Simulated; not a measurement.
# VSe2 (P-3m1): converging λ and the resistivity

One setting at a time: how far do λ and ρ(300 K) of VSe2 (P-3m1) move? The first relaxation steps of the session are not shown, so no cell shown is the starting entry, unless a step says so.

Method: DFT PBEsol, scalar-relativistic, plane waves, PAW.

**Measured values to reproduce.**

“Signatures of the Kondo effect in VSe2” (2017, pmc:5591204) reports for VSe2, by relaxation calorimetry (several co-aligned crystals with interlayer V ions; possible Kondo enhancement): Sommerfeld coefficient γ (from high-temperature part of zero-field C/T versus T^2 below 10 K) 28.3 ± 0.2 mJ/(mol K²).

## 1. The cell after earlier relaxation steps

It takes space group P-3m1 (No. 164, trigonal). The conventional cell has a = 3.278 Å, b = 3.278 Å, c = 6.152 Å, α = 90.00°, β = 90.00°, γ = 120.00°. V has 6 Se at 2.46 Å nearest. Nearest to Se lie 3 V at 2.46 Å. Farther neighbours and most contacts between anions are not listed.

## 2. Relaxing tightly for phonons

Residual forces and stress shift phonon frequencies, so the cell is relaxed again, with tight thresholds and the mesh and smearing of this input. Earlier relaxation steps are not shown.

Input file input.yaml:

```yaml
crystal:
  lattice:
    - [3.27761083, 0.0, 0.0]
    - [-1.638805415, 2.8384942425, 0.0]
    - [0.0, 0.0, 6.1520037527]
  atoms:
    - { symbol: V, position: [0.0, 0.0, 0.0], spin: 0.28 }
    - { symbol: Se, position: [0.3333333333, 0.6666666667, 0.2550793895] }
    - { symbol: Se, position: [0.6666666667, 0.3333333333, 0.7449206105] }
kpoints:
  mp_grid: { grid: [9, 9, 5] }
hamiltonian:
  xc: pbesol
scf:
  occupations: { method: gaussian, width: 0.15 }
output:
  forces: true
  stress: true
  eigenvalues: true
  populations: true
magnetization:
  spin_polarized: true
relax:
  adjacent_minimum: "off"
  f_tol: 0.001
  max_steps: 60
  cell: { stress_tol: 0.01 }
```

The run is started by

```sh
dft run input.yaml --threads 4 --pin off --max-ram 16384MiB --backend cpu --events-out ev --progress --plain --runs-dir out
```

Numbers of over 12 decimals in the logs are rounded to 6 here.

The program printed:

```text
[the first part of the log is left out]
  E_closure    = -0.000000  (closes the sum)
  Σ components = -13735.892408   (vs F -13735.892408, Δ=0.00e0)
--- Forces (eV/Å), atoms counted from 1 ---
  atom   1  V     -0.00000000    -0.00000000     0.00000000
  atom   2  Se     0.00000000    -0.00000000    -0.00020345
  atom   3  Se     0.00000000     0.00000000     0.00020345
  max |Σ_I F_I| component: 1.05e-30 eV/Å
--- Stress (GPa, compression-positive) ---
       -0.001296       0.000000       0.000000
        0.000000      -0.001296      -0.000000
        0.000000      -0.000000      -0.001287
  P = ⅓ Tr σ = -0.0013 GPa (-0.013 kbar)
--- Band table (eV; the first three rows and the last of 100) ---
  k-point 0 ↑: bands = ["-52.8946", "-36.3198", "-36.3198", "-36.3193", "-36.3193", "-36.2859", "-36.2859", "-36.2855", "-36.2855", "-36.2709", "-36.2701", "-26.8514", "-26.8514", "-26.7985", "-3.4584", "-2.0261", "5.1356", "9.1862", "9.1862", "10.9575", "11.1233", "11.4055", "11.4055", "12.5719", "12.5719", "14.8432", "14.8432", "17.8483"]
  k-point 1 ↑: bands = ["-52.8946", "-36.3198", "-36.3198", "-36.3193", "-36.3193", "-36.2859", "-36.2859", "-36.2855", "-36.2855", "-36.2709", "-36.2702", "-26.8514", "-26.8514", "-26.7985", "-3.3660", "-2.1832", "5.5140", "9.1966", "9.1966", "9.7765", "11.4030", "11.4030", "11.7333", "12.5049", "12.5049", "14.9381", "14.9381", "18.1264"]
  k-point 2 ↑: bands = ["-52.8946", "-36.3198", "-36.3198", "-36.3193", "-36.3193", "-36.2858", "-36.2858", "-36.2856", "-36.2856", "-36.2706", "-36.2704", "-26.8514", "-26.8514", "-26.7986", "-3.1409", "-2.5073", "6.4441", "8.3441", "9.2138", "9.2138", "11.3990", "11.3990", "11.9709", "12.4039", "12.4039", "15.0861", "15.0861", "18.3590"]
  k-point 49 ↓: bands = ["-52.8827", "-36.3177", "-36.3166", "-36.3166", "-36.3164", "-36.2872", "-36.2872", "-36.2872", "-36.2858", "-36.2679", "-36.2679", "-26.9286", "-26.9286", "-26.7695", "-0.9724", "-0.9724", "6.5085", "6.5085", "6.7819", "7.6676", "8.7639", "8.7639", "12.1649", "12.1649", "12.3670", "14.4426", "14.4426", "18.3420"]
--- Relaxed structure (4 steps of the walk, 3 accepted, 1 SCFs on fresh bases) ---
  F+E_penalty+E_count = -13735.89240845 eV   max|allowed force component| = 2.034e-4 eV/Å   (the final SCF, on the basis selected at the relaxed cell)
  cell:  # Å, volume = 57.1042 Å³
    - [3.274372, 0.0, 0.0]
    - [-1.637186, 2.835689, 0]
    - [0.0, 0, 6.150090]
  atoms:
    - { symbol: V, position: [0, 0, 0.0] }
    - { symbol: Se, position: [0.333333, 0.666667, 0.255379] }
    - { symbol: Se, position: [0.666667, 0.333333, 0.744621] }
--- Löwdin populations: 3 sites ---
  site symbol       q [e]    m [muB]
     0      V     12.4447     0.0000
     1     Se     16.1797    -0.0000
     2     Se     16.1797    -0.0000
  spilling = 0.004355 (of n_electrons = 45.000000)
```

Elapsed: 16 s, on 4 threads of Arm Neoverse V2, shared host; peak memory 0.48 GiB.

Little changed from the start: no atom moved by 0.005 Å and no cell edge by 0.1 %.

Numbers from this step:

* pressure: -0.001293 GPa
* volume per atom: 19.03 Å³
* metallic on mesh: yes
* gap on the k-mesh: 0 eV

The largest force is now 2.0e-4 eV/Å and the largest stress component 0.0013 GPa, small enough for phonons.

## 3. Coupling and resistivity: k mesh 12×12×5

The k mesh carries the ground state and the response; it alone departs from the middle rung (q 3×3×1, k 9×9×4, scattering 12×12×8, Methfessel–Paxton 0.2 eV or Gaussian 0.15 eV for a magnet, default cutoff).

Input file input.yaml:

```yaml
crystal:
  lattice:
    - [3.2743718804, 0.0, 0.0]
    - [-1.6371859402, 2.8356892299, 0.0]
    - [0.0, 0.0, 6.1500896803]
  atoms:
    - { symbol: V, position: [0.0, 0.0, 0.0] }
    - { symbol: Se, position: [0.3333333333, 0.6666666667, 0.2553785377] }
    - { symbol: Se, position: [0.6666666667, 0.3333333333, 0.7446214623] }
kpoints:
  mp_grid: { grid: [12, 12, 5] }
hamiltonian:
  xc: pbesol
scf:
  occupations: { method: methfessel_paxton, width: 0.2 }
output:
  eigenvalues: true
phonons:
  method: dfpt
  qmesh: [3, 3, 1]
  temperatures: { t_max: 1000, t_step: 50 }
  qpath:
    path:
      - [[0.0, 0.0, 0.0], [0.5, 0.0, 0.0], [0.33333333, 0.33333333, 0.0], [0.0, 0.0, 0.0], [0.0, 0.0, 0.5], [0.5, 0.0, 0.5], [0.33333333, 0.33333333, 0.5], [0.0, 0.0, 0.5]]
      - [[0.5, 0.0, 0.5], [0.5, 0.0, 0.0]]
      - [[0.33333333, 0.33333333, 0.5], [0.33333333, 0.33333333, 0.0]]
    npoints: 10
  electrical_resistivity:
    mesh: [12, 12, 8]
    temperatures: [20.0, 50.0, 80.0, 100.0, 150.0, 200.0, 273.0, 300.0, 400.0, 500.0, 600.0, 800.0]
  superconductivity: { mesh: [12, 12, 8], eliashberg_equations: false }
```

The program printed:

```text
[...]
Crystal: 3 atoms, lattice volume = 57.104 Å³
Basis set: ecut = 420 eV, 1149 PW (Γ), exchange–correlation on 48×48×90 points (8 copies of the dense FFT grid, shifted against one another)
Bands: 27, of which v1, the nominal top of the filled ones, is band 23 counted from 1 (22 counted from 0)
Symmetry: 12 space group operations
k-points: 81 of 720
[...]
SCF iter   1: F=—  HF=-13735.882860 eV  |F-HF|=—  |Δ(HF+E_count)|=         —  Δρ=6.72e-3  dr2=2.75e-2  ethr=1.77e-3  ⟨swp⟩=4.5  Hψ=7531  notcnv=0
[...]
SCF iter  10: F=-13735.879323 eV  HF=-13735.879323 eV  |F-HF|=1.82e-12  |Δ(HF+E_count)|=    0.00e0  S|Δr|=    0.00e0  Δρ=4.86e-8  dr2=2.06e-12  ethr=1.00e-12  ⟨swp⟩=4.7  Hψ=8050  notcnv=0
SCF 1 converged in 10 iterations: F = -13735.879323 eV  dr2 = 2.06e-12
[...]
phonons: the bands overlap, so this run is a metal and interpolates without the dipole-dipole term. If the crystal is really an insulator or semiconductor, its LO-TO splitting is missing
NSCF: frozen V_eff on 81 k-points
[...]
DFPT response loops at q = (0, 0, 0) (fractional): preconditioner auto → Kerker (q_TF=auto, 2.622 Å⁻¹) (partly filled bands, converged f_vac=0.026); β = 1.00, the filter's whole step (`scf.mixing.beta` (0.50) is not read by the response loops under this deck's `scf.mixing.preconditioner`; to damp them name `kerker` or `kerker_dos`, under which they read `scf.mixing.beta`, and type it under 1.00, their step now; both keys bind the ground state too); Broyden in place of MSR1
[...]
SCF iter   1: F=—  HF=-13735.882860 eV  |F-HF|=—  |Δ(HF+E_count)|=         —  Δρ=6.72e-3  dr2=2.75e-2  ethr=1.77e-3  ⟨swp⟩=4.5  Hψ=7531  notcnv=0
[...]
SCF iter  10: F=-13735.879323 eV  HF=-13735.879323 eV  |F-HF|=3.64e-12  |Δ(HF+E_count)|=    0.00e0  S|Δr|=    0.00e0  Δρ=4.95e-8  dr2=2.15e-12  ethr=1.00e-12  ⟨swp⟩=2.0  Hψ=4254  notcnv=0
SCF 2 converged in 10 iterations: F = -13735.879323 eV  dr2 = 2.15e-12
[...]
SCF converged after 10 iterations
Stability not checked: this state was not tested for a lower state beside it, because cold or Methfessel-Paxton smearing, or corrected tetrahedra, fill the levels in a way that the test cannot read (fill_not_monotonic; see scf.lower_state_search)
Free energy (F): -13735.879323 eV
[...]
Internal energy: -13735.874390 eV  (E = F + TS)
E sigma→0 (E₀):  -13735.878090 eV
Entropy (-TS):   -0.004933 eV (-1.644 meV/atom)
Fermi energy:    11.460394 eV
[...]
--- Band table (eV; the first three rows and the last of 81) ---
  k-point 0: bands = [... 19 lower, 10.9585, 11.1208, 11.4013, 11.4013, 12.5740, 12.5740, 14.8419, 14.8419]
  k-point 1: bands = [... 19 lower, 9.7767, 11.3987, 11.3987, 11.7314, 12.5069, 12.5069, 14.9369, 14.9369]
  k-point 2: bands = [... 19 lower, 9.2115, 11.3947, 11.3947, 11.9686, 12.4059, 12.4059, 15.0849, 15.0849]
  k-point 80: bands = [... 19 lower, 7.6692, 8.7633, 8.7633, 12.1602, 12.1602, 12.3635, 14.4394, 14.4394]
--- Phonons (Γ-DFPT): 4 representative perturbations + reference (Σ response iterations 17) ---
  ASR residual: 1.761e-5 → 0.000e0 eV/Å²; symmetrization residual: 2.292e-7 eV/Å²
  ASR residual per site (eV/Å²): 1.76e-5 7.07e-6 7.07e-6
  Γ frequencies (cm⁻¹): 0.00 0.00 0.00 148.02 148.02 218.51 229.91 229.91 365.61
--- Phonons (arbitrary-q DFPT): 3 irreducible q on the 3×3×1 mesh ---
  q = [0.0000, 0.0000, 0.0000] (star 1, of the zone-centre solve; hermiticity 2.42e-8, symmetrization 5.10e-13): -0.00 -0.00 -0.00 148.02 148.02 218.51 229.91 229.91 365.61
  q = [0.0000, 0.3333, 0.0000] (star 6, 6 solved perturbations on 390 of 720 k-point pairs; hermiticity 3.12e-8, symmetrization 4.97e-13): 59.84 95.39 95.66 151.81 174.87 187.20 196.12 239.40 307.38
  q = [0.3333, 0.3333, 0.0000] (star 2, 4 solved perturbations in 994 linear systems a pass and spin channel, the states on 366 of 720 k-point pairs; hermiticity 2.94e-8, symmetrization 7.08e-9): 117.27 117.27 121.02 185.45 185.45 200.80 248.29 248.29 251.78
  sum rule: each row above includes the acoustic sum rule's correction from the zone centre's row sums; it moved no ω² by more than (0.31 cm⁻¹)²
  mesh force constants: q→R imaginary residual 0.00e0; ASR residual 1.761e-5 → 0.000e0 eV/Å²; symmetrization residual 8.882e-15 eV/Å²
  interpolated dispersion: 93 rows × 9 modes
  density of states and harmonic sums: on the 24×24×10 q-mesh, interpolated from the force constants of a 3×3×1 supercell (no non-analytic term)
  largest difference from the sums on the solved wave vectors: F 6.85e-2 eV, S 9.72e-5 and C_V 2.87e-5 eV/K
  zero-point energy: 0.095898 eV/cell   skipped modes (ω ≤ 0): 3   left out of the sums: 5.79e-5 of the cell's modes: C_V's classical limit lies that fraction below 3 k_B per atom; for a crystal, a wire or a layer, F and S can be off by more, and a phonons.interpolated_qmesh denser along its periods is the remedy for the sampling
--- Electrical resistivity: potentials and phonons of a 3×3×1 supercell ---
  scattering by harmonic phonons alone, with no dipole-dipole term; scattering by other electrons, impurities, surfaces and spin disorder is left out, and so is spin–orbit coupling
  the resistivity is that of a variational response, whose dependence on the energy is improved iteratively
  at the Fermi level of each mesh (of a tensor a third of its trace):
           mesh   spin    states/(eV spin)  plasma energy (eV)         λ      λ_tr    ħω_log (meV)
        12×12×8                     1.2580              3.6732    1.0865    1.4905          11.843
          6×6×4                     1.0964              2.8160    1.0215    1.5976          10.497
  resistivity on the deck's mesh, µΩ·cm:
     T (K)       trace/3  mesh converged            xx            yy            zz    lowest order   relaxation time
     20.00     5.4430e-1              no     4.5297e-1     4.5297e-1     7.2695e-1        1.3440e0         5.6885e-1
     50.00      9.0499e0              no      7.7179e0      7.7179e0      1.1714e1        1.3589e1          8.2081e0
     80.00      2.2394e1              no      1.8505e1      1.8505e1      3.0173e1        2.9629e1          2.0017e1
    100.00      3.2164e1              no      2.6133e1      2.6133e1      4.4224e1        4.0858e1          2.8649e1
    150.00      5.7202e1              no      4.5180e1      4.5180e1      8.1246e1        6.9171e1          5.0710e1
    200.00      8.2108e1              no      6.3847e1      6.3847e1      1.1863e2        9.7371e1          7.2643e1
    273.00      1.1818e2              no      9.0721e1      9.0721e1      1.7309e2        1.3848e2          1.0446e2
    300.00      1.3149e2              no      1.0060e2      1.0060e2      1.9329e2        1.5372e2          1.1622e2
    400.00      1.8098e2              no      1.3703e2      1.3703e2      2.6887e2        2.1054e2          1.5998e2
    500.00      2.3101e2              no      1.7337e2      1.7337e2      3.4627e2        2.6817e2          2.0425e2
    600.00      2.8177e2              no      2.0977e2      2.0977e2      4.2578e2        3.2677e2          2.4919e2
    800.00      3.8602e2              no      2.8319e2      2.8319e2      5.9167e2        4.4743e2          3.4144e2
  mean free path at 20 K (of a tensor a third of its trace): 466 nm by what each carries, 279 by the Fermi surface alone
  Hall coefficient in a weak field at 20 K (a third of the trace): 2.689e-10 m³/C (as a tensor it moves by 17.2 % between the two finest meshes); by each state's relaxation time: 2.946e-10 m³/C; by a constant relaxation time: 1.489e-10 m³/C
[...]
the resistivity times a path that all electrons share, by the Fermi surface of the deck's mesh alone (a third of the trace): 1.597e-15 Ω·m²
  not converged in the mesh (λ; λ_tr; the resistivity at 20 K by 245.36 %; the resistivity at 50 K by 153.19 %; the resistivity at 80 K by 123.15 %; the resistivity at 100 K by 112.73 %; the resistivity at 150 K by 100.77 %; the resistivity at 200 K by 96.37 %; the resistivity at 273 K by 92.93 %; the resistivity at 300 K by 91.78 %; the resistivity at 400 K by 87.47 %; the resistivity at 500 K by 83.23 %; the resist [...]
  vibrations of 9 cells: unjudged by the run; compare a larger repeat
  the changes of the potential over all sites missed a rigid shift's by 0.00 % (the site terms' by 0.06 %)
  between the force constants' wavevectors the phonons are obtained by Fourier interpolation alone: along a vector of fewer than three repeats the shortest translation of the supercell is 6.150 Å, and under 7.500 Å the phonon self-energy is left out by default: enlarge phonons.supercell (under dfpt, phonons.qmesh)
--- Superconductivity: potentials and phonons of a 3×3×1 supercell ---
  pairing by harmonic phonons, in the closed forms alone; spin fluctuations are left out, and so is spin–orbit coupling
           mesh         λ    ħω_log (meV)  μ* declared at (meV)
        12×12×8    1.0865          11.843               16.184
          6×6×4    1.0215          10.497               14.944
  λ by the species' shares of the modes' patterns: V 0.4839, Se 0.6026
  transition temperature on the deck's mesh (K), isotropic and anisotropic, restricted to the Fermi surface (FSR) and over the full bandwidth (FBW), and the last with the density of states resolved in a narrower window:
        μ*   McMillan   Allen–Dynes      iso. FSR      iso. FBW    aniso. FSR    aniso. FBW  narrow window
      0.08     11.738        12.819             -             -             -             -              -
      0.10     10.803        11.700             -             -             -             -              -
      0.12      9.881        10.626             -             -             -             -              -
      0.13      9.426        10.104             -             -             -             -              -
      0.14      8.975         9.592             -             -             -             -              -
      0.16      8.087         8.598             -             -             -             -              -
      0.20      6.387         6.732             -             -             -             -              -
  not judged without the Eliashberg equations: between neighbouring meshes, the two finest first, λ moves by 5.98 %
  vibrations of 9 cells: unjudged by the run; compare a larger repeat
[...]
```

It took 3.9 min on 4 threads; peak memory 1.8 GiB; 15 min of CPU time.

Numbers from this step:

```yaml
zero_point_energy: 0.09590 eV/cell
share_of_imaginary_modes_in_the_plain_interpolation_between_solved_wavevectors: 0
highest_frequency_solved_or_plainly_interpolated: 371.1 cm⁻¹
debye_temperature_second_moment: 346 K
resistivity_at_300_k: 131.5 μΩ cm, mean of the axes
coupling_constant_lambda: 1.086
density_of_states_at_the_fermi_level: 1.258 states/eV a spin and cell
log_mean_phonon_energy_omega_log: 11.84 meV
transport_coupling_constant_lambda_tr: 1.71, 1.71, 1.051 (xx, yy, zz)
drude_plasma_energy: 4.184, 4.184, 2.339 eV (xx, yy, zz)
resistivity_times_mean_free_path: 10.62, 10.62, 26.68 × 10⁻¹⁶ Ω m² (xx, yy, zz)
second_moment_phonon_energy_omega: 16.18 meV
```

Solved on the 3×3×1 mesh alone; all other wavevectors are interpolated, and an axis with one point has no dispersion of its own. The phonon branches at the labelled points (cm⁻¹):

| point | branch 1 | branch 2 | branch 3 | branch 4 | branch 5 | branch 6 | branch 7 | branch 8 | branch 9 |
| --- | --- | --- | --- | --- | --- | --- | --- | --- | --- |
| Γ | 0 | 0 | 0 | 148 | 148 | 218 | 230 | 230 | 366 |
| halfway | 64 | 68 | 77 | 151 | 178 | 185 | 188 | 242 | 325 |
| M | 35 | 121 | 128 | 156 | 161 | 186 | 215 | 236 | 296 |
| halfway | 84 | 119 | 126 | 170 | 175 | 201 | 220 | 240 | 281 |
| K | 117 | 117 | 121 | 185 | 185 | 201 | 248 | 248 | 252 |
| halfway | 65 | 87 | 88 | 158 | 174 | 186 | 192 | 245 | 312 |
| Γ | 0 | 0 | 0 | 148 | 148 | 218 | 230 | 230 | 366 |
| halfway | 48 | 48 | 67 | 135 | 135 | 203 | 233 | 233 | 368 |
| A | 81 | 81 | 105 | 114 | 114 | 181 | 235 | 235 | 371 |
| halfway | 69 | 91 | 116 | 128 | 161 | 174 | 196 | 239 | 329 |
| L | 30 | 137 | 140 | 145 | 168 | 180 | 192 | 244 | 298 |
| halfway | 82 | 133 | 141 | 162 | 167 | 189 | 216 | 246 | 284 |
| H | 120 | 120 | 144 | 175 | 182 | 182 | 249 | 249 | 259 |
| halfway | 83 | 94 | 122 | 133 | 163 | 174 | 202 | 241 | 316 |
| A | 81 | 81 | 105 | 114 | 114 | 181 | 235 | 235 | 371 |
| jump to L | 30 | 137 | 140 | 145 | 168 | 180 | 192 | 244 | 298 |
| halfway | 33 | 131 | 131 | 149 | 166 | 187 | 201 | 241 | 297 |
| M | 35 | 121 | 128 | 156 | 161 | 186 | 215 | 236 | 296 |
| jump to H | 120 | 120 | 144 | 175 | 182 | 182 | 249 | 249 | 259 |
| halfway | 119 | 119 | 130 | 184 | 184 | 190 | 249 | 249 | 256 |
| K | 117 | 117 | 121 | 185 | 185 | 201 | 248 | 248 | 252 |

The phonon branches as a text plot (rows in cm⁻¹):

```
    363 |**                   *******                  ***
    348 |  *                **       **               *
    332 |   *              *           *             *
    317 |    *            *                         *
    302 |     ****       *              ****       *      ***
    286 |         **    *                   **    *
    271 |           *  *                      * **
    255 |            ****                     ****           ****
    240 |**************  ******  **************** ***********
    224 |**        *   *     ****   **           **    *
    209 |***   **********   * * *     *      *     ****     *
    193 |  ********     ******   **    ********           ***  **
    178 |   ***    *********       **  *****  *******   ***  ****
    162 | ***  *****     ** **       ***  ****   * *****  ***
    147 |********          ******    *   ***********  *   ****
    131 |       ****             *  *  ******** * **** *  *** **
    116 |      **********         ********     **** ******  *****
    101 |     *     *  ***        ****        *  ****  ***
     85 |    *     *     ***     * *****     *     *******
     70 |   **            ***     *   **
     54 |  ** **  *        ***   *      *   *
     39 | **    **          **  *        **               ***
     23 |**                  ** *          *
      8 |*                    **
         Γ       M   K         Γ   A       L    H       A|L M|H K
```

The Eliashberg function α²F has structure finer than the step of the table below, so its rows give means over 2 meV, whole bins alone (the curve runs from 0.18 to 45.8 meV). Peaks (meV: height): α²F 7.7: 0.667, 15.3: 0.345, 21.4: 0.472, 24.3: 0.345, 29.7: 0.835, 36.8: 0.246; α²F tr 7.7: 1.02, 21.4: 0.673, 24.3: 0.528, 29.7: 1.24, 36.8: 0.283.

The Eliashberg function α²F by phonon energy; means over each step:

| phonon energy (meV) | α²F | α²F tr |
| --- | --- | --- |
| 2 | 5.3e-4 | 2.0e-4 |
| 4 | 0.0220 | 0.0235 |
| 6 | 0.172 | 0.213 |
| 8 | 0.557 | 0.851 |
| 10 | 0.464 | 0.698 |
| 12 | 0.245 | 0.322 |
| 14 | 0.216 | 0.249 |
| 16 | 0.215 | 0.224 |
| 18 | 0.102 | 0.118 |
| 20 | 0.201 | 0.271 |
| 22 | 0.295 | 0.413 |
| 24 | 0.264 | 0.397 |
| 26 | 0.158 | 0.221 |
| 28 | 0.0727 | 0.0720 |
| 30 | 0.381 | 0.527 |
| 32 | 0.0128 | 0.0122 |
| 34 | 0.0497 | 0.0531 |
| 36 | 0.144 | 0.168 |
| 38 | 0.0929 | 0.108 |
| 40 | 0.0411 | 0.0540 |
| 42 | 0.0311 | 0.0461 |
| 44 | 0.0302 | 0.0460 |

[end of part 1 of 7]

[Logs are printed without paths, hosts, clocks, repeated set-up lines and the standing remarks that a program may print on its own settings, such as how far it seeks lower states.]

[Hosts, paths, dates, database ids (printed as entryN), source tags and the programs' standing remarks are cut or masked in the printed files.]
